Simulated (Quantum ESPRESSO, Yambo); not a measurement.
# Quasiparticle gap of FeS2 (Marcasite) in Yambo, part 2 of 3

How does a plane-wave GW calculation on FeS2 (Marcasite) run from the first input to the gap?

Quantum ESPRESSO 7.5 and Yambo 5.3.0; PBE and many-body steps on it, plane waves. Known limits of the many-body steps: not at the basis limit; no spin polarisation; d states lean on the start; coarse k mesh.

So far. Step 2 (Ground state): The gap is indirect, with the least direct gap 0.29 eV higher. Step 3 (Bands along the symmetry lines): The gap is 0.787 eV, −0.050 eV from the run before at this level.

The database entry behind the starting cell differs from later determinations by our own check (an axis about 0.6 % short against later determinations), so it need not match the best structure at ambient conditions.

## 4. Empty states on the mesh, 4×2×4 mesh, 545 bands

Level of this step: DFT, PBE, plane waves, norm-conserving pseudopotentials (Quantum ESPRESSO).

The sums over transitions need many empty states on a uniform mesh; this step solves for them.

File pw.in:

```
&control
  calculation = 'nscf'
  prefix = 'x'
  outdir = 'o'
  pseudo_dir = 'pseudo'
/
&system
  ibrav = 0
  nat = 6
  ntyp = 2
  ecutwfc = 82.0
  nbnd = 545
  force_symmorphic = .true.
/
&electrons
  conv_thr = 1e-9
  electron_maxstep = 80
  diago_full_acc = .true.
  diago_thr_init = 5e-6
/
ATOMIC_SPECIES
  Fe 55.845 Fe.upf
  S 32.06 S.upf
CELL_PARAMETERS angstrom
  4.4400000000 0.0000000000 0.0000000000
  0.0000000000 5.3900000000 0.0000000000
  0.0000000000 0.0000000000 3.3700000000
ATOMIC_POSITIONS crystal
  Fe 0.0000000000 0.0000000000 0.0000000000
  Fe 0.5000000000 0.5000000000 0.5000000000
  S 0.2030000000 0.3750000000 0.0000000000
  S 0.2970000000 0.8750000000 0.5000000000
  S 0.7970000000 0.6250000000 0.0000000000
  S 0.7030000000 0.1250000000 0.5000000000
K_POINTS automatic
  4 2 4 0 0 0
```

Command:

```console
$ OMP_NUM_THREADS=1 mpirun -n 16 pw.x -nk 4 -in pw.in > pw.out
```

Log:

```text
[banner, memory and clock lines left out]
Program PWSCF v.7.5 starts

     Atomic positions and unit cell read from directory:
     o/x.save/

     Message from routine setup:
     using ibrav=0 with symmetry is DISCOURAGED, use correct ibrav instead

     bravais-lattice index     =            0
     lattice parameter (alat)  =       8.3904  a.u.
     unit-cell volume          =     544.2497 (a.u.)^3
     number of atoms/cell      =            6
     number of atomic types    =            2
     number of electrons       =        56.00
     number of Kohn-Sham states=          545
     kinetic-energy cutoff     =      82.0000  Ry
     charge density cutoff     =     328.0000  Ry
     Exchange-correlation= PBE
                           (   1   4   3   4   0   0   0)

     celldm(1)=   8.390384  celldm(2)=   0.000000  celldm(3)=   0.000000
     celldm(4)=   0.000000  celldm(5)=   0.000000  celldm(6)=   0.000000

     crystal axes: (cart. coord. in units of alat)
               a(1) = (   1.000000   0.000000   0.000000 )
               a(2) = (   0.000000   1.213964   0.000000 )
               a(3) = (   0.000000   0.000000   0.759009 )

     reciprocal axes: (cart. coord. in units 2 pi/alat)
               b(1) = (  1.000000  0.000000  0.000000 )
               b(2) = (  0.000000  0.823748  0.000000 )
               b(3) = (  0.000000  0.000000  1.317507 )
     Pseudo is Norm-conserving + core correction, Zval = 16.0
     Generated using ONCVPSP code by D. R. Hamann
     Using radial grid of 1426 points,  6 beta functions with:
     Pseudo is Norm-conserving + core correction, Zval =  6.0
     Generated using ONCVPSP code by D. R. Hamann
     Using radial grid of 1146 points,  6 beta functions with:
     Fe               16.00    55.84500     Fe( 1.00)
     S                 6.00    32.06000     S ( 1.00)

      4 Sym. Ops., with inversion, found

   Cartesian axes

     site n.     atom                  positions (alat units)
         1        Fe     tau(   1) = (   0.0000000   0.0000000   0.0000000  )
         2        Fe     tau(   2) = (   0.5000000   0.6069820   0.3795045  )
         3        S      tau(   3) = (   0.2030000   0.4552365   0.0000000  )
         4        S      tau(   4) = (   0.2970000   1.0622185   0.3795045  )
         5        S      tau(   5) = (   0.7970000   0.7587275   0.0000000  )
         6        S      tau(   6) = (   0.7030000   0.1517455   0.3795045  )

     number of k points=    18
                       cart. coord. in units 2pi/alat
        k(    1) = (   0.0000000   0.0000000   0.0000000), wk =   0.0625000
        k(    2) = (   0.0000000   0.0000000   0.3293769), wk =   0.1250000
        k(    3) = (   0.0000000   0.0000000  -0.6587537), wk =   0.0625000
[...]
[... 6 further rows ...]
        k(   17) = (  -0.5000000  -0.4118738   0.3293769), wk =   0.1250000
        k(   18) = (  -0.5000000  -0.4118738  -0.6587537), wk =   0.0625000

     Dense  grid:    54623 G-vectors     FFT dimensions: (  50,  60,  40)

     The potential is recalculated from file :
     o/x.save/charge-density

     Starting wfcs are   36 randomized atomic wfcs +  509 random wfcs

     Band Structure Calculation

     End of band structure calculation

          k = 0.0000 0.0000 0.0000 (  6807 PWs)   bands (ev):

   -73.9048 -73.9046 -40.0983 -40.0974 -39.9713 -39.9711 -39.9165 -39.9156
    -4.1002  -1.6923   0.1407   0.8723   5.0422   6.5174   7.1523   7.7332
     8.5072   8.6394   8.9662   9.1154   9.2920  11.2935  11.3015  11.5892
[...]
[... 57 further rows ...]
[...]
197.6990

          k = 0.0000 0.0000 0.3294 (  6814 PWs)   bands (ev):

[...]
[... 57 further rows ...]
[...]
196.7620

          k = 0.0000 0.0000-0.6588 (  6846 PWs)   bands (ev):

[...]
41.4231  41.4231  42.2441  42.2441  42.8746  42.8746  44.1644  44.1644
     [... 57 further rows ...]
   194.3977 194.3977 194.8821 194.8821 195.4104 195.4104 195.4243 195.4243
   196.3542

          k = 0.0000-0.4119 0.0000 (  6806 PWs)   bands (ev):

     [... further k-points ...]

     highest occupied, lowest unoccupied level (ev):    12.7389   13.5674

     XML data file, pseudopotentials, collected wavefunctions
```

The job ended after 4.3 min (16 MPI ranks of Arm Neoverse V1, shared host; peak memory 2.8 GiB).

This step gave:

| Quantity | Value |
| --- | --- |
| gap | 0.8286 eV |
| k of the valence top | 0.25, 0, 0.25 |
| k of the conduction bottom | 0, -0.5, -0.5 |
| least direct gap | 1.171 eV |
| k points computed | 18 |
| lowest point of the top converged band, above the valence top | 181.5398 eV |

On this mesh the gap is 0.829 eV.

## 5. Conversion and set-up

This step: Yambo 5.3.0; conversion and set-up on PBE, plane waves, norm-conserving pseudopotentials.

The states are converted to the many-body program's format and the q mesh is built.

Command:

```console
$ (cd o/x.save; p2y > p2y.log; mv SAVE ../..); yambo > setup.log
```

Log:

```text
 Yambo, version 5.3.0

 [02] CORE Variables Setup
 =========================

  [02.01] Unit cells
  ==================

  Cell kind             :  Unknown
  Atoms in the cell     :  Fe  S
  number of Fe atoms    :  2
  number of S  atoms    :   4

  List of atomic masses
  Mass of Fe    :  55.84500
  Mass of S     :  32.06000

  List of atomic coordinates    : [cc]
  Fe1       :  0.000000  0.000000  0.000000  order 1
  Fe2       :  4.195192  5.092812  3.184189  order 2
  S1       :  1.703248  3.819609  0.000000  order 3
  S2       :  2.491944  8.912421  3.184189  order 4
  S3       :  6.687136  6.366015  0.000000  order 5
  S4       :  5.898440  1.273203  3.184189  order 6

  Alat factors          :   8.39038  10.18562   6.36838 [a.u.]
  Direct lattice volume :  544.2497 [a.u.]
  Direct lattice vectors:  A[ 1 ]  A[ 2 ]  A[ 3 ]
   A[ 1 ]:  1.000000  0.000000  0.000000  [iru]
   8.390384  0.000000  0.000000  [cc]
   A[ 2 ]:  0.000000  1.000000  0.000000  [iru]
    0.00000  10.18562   0.00000  [cc]
   A[ 3 ]:  0.000000  0.000000  1.000000  [iru]
   0.000000  0.000000  6.368377  [cc]

  Recip. lattice volume :  0.455765 [a.u.]
  Recip. lattice vectors:  B[ 1 ]  B[ 2 ]  B[ 3 ]
   B[ 1 ]:  1.000000  0.000000  0.000000  [iku]
   0.748856  0.000000  0.000000  [cc]
   B[ 2 ]:  0.000000  1.000000  0.000000  [iku]
   0.000000  0.616868  0.000000  [cc]
   B[ 3 ]:  0.000000  0.000000  1.000000  [iku]
   0.000000  0.000000  0.986623  [cc]

  [02.02] Symmetries
  ==================

  Inversion symmetry    : yes
  Spatial inversion     : yes
  Inversion index       :  3
  K-space Time-reversal : no
  Magnetic symmetries   : no
  Group table correct   : yes
  Symmetries units      :  [cc]

   [S 1]:  1.000000  0.000000  0.000000  0.000000  1.000000  0.000000  0.000000  0.000000  1.000000
   [S 2]: -1.000000  0.000000  0.000000  0.000000 -1.000000  0.000000  0.000000  0.000000  1.000000
   [S 3]: -1.000000  0.000000  0.000000  0.000000 -1.000000  0.000000  0.000000  0.000000 -1.000000
   [S 4]:  1.000000  0.000000  0.000000  0.000000  1.000000  0.000000  0.000000  0.000000 -1.000000

  [02.03] Reciprocal space
  ========================

  nG shells         :   7473
  nG charge         :   54623
  nG WFs            :   8413
  nC WFs            :   6852
  G-vecs. in first 80 shells:  [ Number ]
    1   3   5   9  11  15  17  21  29
    33   35   39   43   51   55   57   65   69
    71   75   79   83   87   95  103  111  113
[...]
365   373   377   385   389   397   405   409
  ...
  Shell energy in first 80 shells:  [ mHa ]
[...]
4676.54      4722.61      4756.58      4780.79      4851.06      4972.99      4991.06      5036.97      5141.46
    5163.25      5231.43      5243.29      5247.33      5271.45      5421.85      5501.98      5523.68      5567.74
[...]
K [14]         [rlu]: -0.500000  0.000000  0.250000
         WF components:   6842
  [... 3 further k-points ...]
  K [18]         [rlu]: -0.500000 -0.500000 -0.500000
         WF components:   6824

  [02.05] Energies & Occupations
  ==============================

  [X] === General ===
  [X] Electronic Temperature                        :  0.000000  0.000000 [eV K]
  [X] Bosonic    Temperature                        :  0.000000  0.000000 [eV K]
  [X] Finite Temperature mode                       : no
  [X] El. density                                   :  0.69436E+24 [cm-3]
  [X] Fermi Level                                   :  12.73887 [eV]

  [X] === Gaps and Widths ===
  [X] Conduction Band Min                           :  0.828551 [eV]
  [X] Valence Band Max                              :  0.000000 [eV]
  [X] Filled Bands                                  :  28
  [X] Empty Bands                                   :    29   545
  [X] Direct Gap                                    :  1.171309 [eV]
  [X] Direct Gap localized at k                     :   6
  [X] Indirect Gap                                  :  0.828551 [eV]
  [X] Indirect Gap between kpts                     :   8   6
  [X] Last valence band width                       :  0.925233 [eV]
  [X] 1st conduction band width                     :  0.947475 [eV]

  E @ K [ 1]:  [eV]
  -86.64368 -86.64346 -52.83720 -52.83632 -52.71016 -52.71002 -52.65534 -52.65446
[...]
occ @ K [ 1]
[...]
E @ K [ 2]:  [eV]
[...]
occ @ K [ 2]
[...]
E @ K [ 3]:  [eV]
[...]
occ @ K [ 3]
[...]
E @ K [ 8]:  [eV]
[...]
occ @ K [ 8]
[...]
E @ K [ 9]:  [eV]
[...]
occ @ K [ 9]
[...]
E @ K [10]:  [eV]
[...]
occ @ K [10]
[...]
E @ K [11]:  [eV]
[...]
occ @ K [11]
[...]
E @ K [12]:  [eV]
[...]
occ @ K [12]
[...]
E @ K [13]:  [eV]
[...]
occ @ K [13]
[...]
E @ K [14]:  [eV]
[...]
occ @ K [14]
[...]
[... 3 further k-points ...]
  E @ K [18]:  [eV]
[...]
occ @ K [18]
[...]
0.000000  0.000000  0.000000  0.000000  0.000000  0.000000  0.000000  0.000000
   0.000000  0.000000  0.000000  0.000000  0.000000  0.000000  0.000000  0.000000

 [03] Transferred momenta grid and indexing
 ==========================================

 IBZ Q-points                                      :  18
 BZ  Q-points                                      :   32

 K/Q-points units:
 rlu = crystal or reduced units; cc = cartesian coordinates; iku = interal k-units

 Q [ 1]         [rlu]:  0.000000  0.000000  0.000000
 Q [ 2]         [rlu]:  0.000000  0.000000  0.250000
 Q [ 3]         [rlu]:  0.000000  0.000000 -0.500000
[...]
Q [ 8]         [rlu]:  0.250000  0.000000  0.250000
 Q [ 9]         [rlu]:  0.250000  0.000000 -0.500000
 Q [10]         [rlu]:  0.250000 -0.500000  0.000000
     [... 6 further rows ...]
 Q [17]         [rlu]: -0.500000 -0.500000  0.250000
 Q [18]         [rlu]: -0.500000 -0.500000 -0.500000

  [03.01] X indexes
  =================

   [03.01.01] Sigma indexes
   ========================

 [06] Game Over & Game summary
```

(Continued in part 3 of 3.)

[Paths, hosts, dates, memory and timing lines, banners, echoed tables and standing remarks are left out of the program output.]

[Logs are printed without paths, hosts, clocks, repeated set-up lines and the standing remarks that a program may print on its own settings, such as how far it seeks lower states.]

[Runs of the session that timed out or met a known fault of the program may be left out.]

[Hosts, paths, dates, database ids (printed as entryN), source tags and the programs' standing remarks are cut or masked in the printed files.]
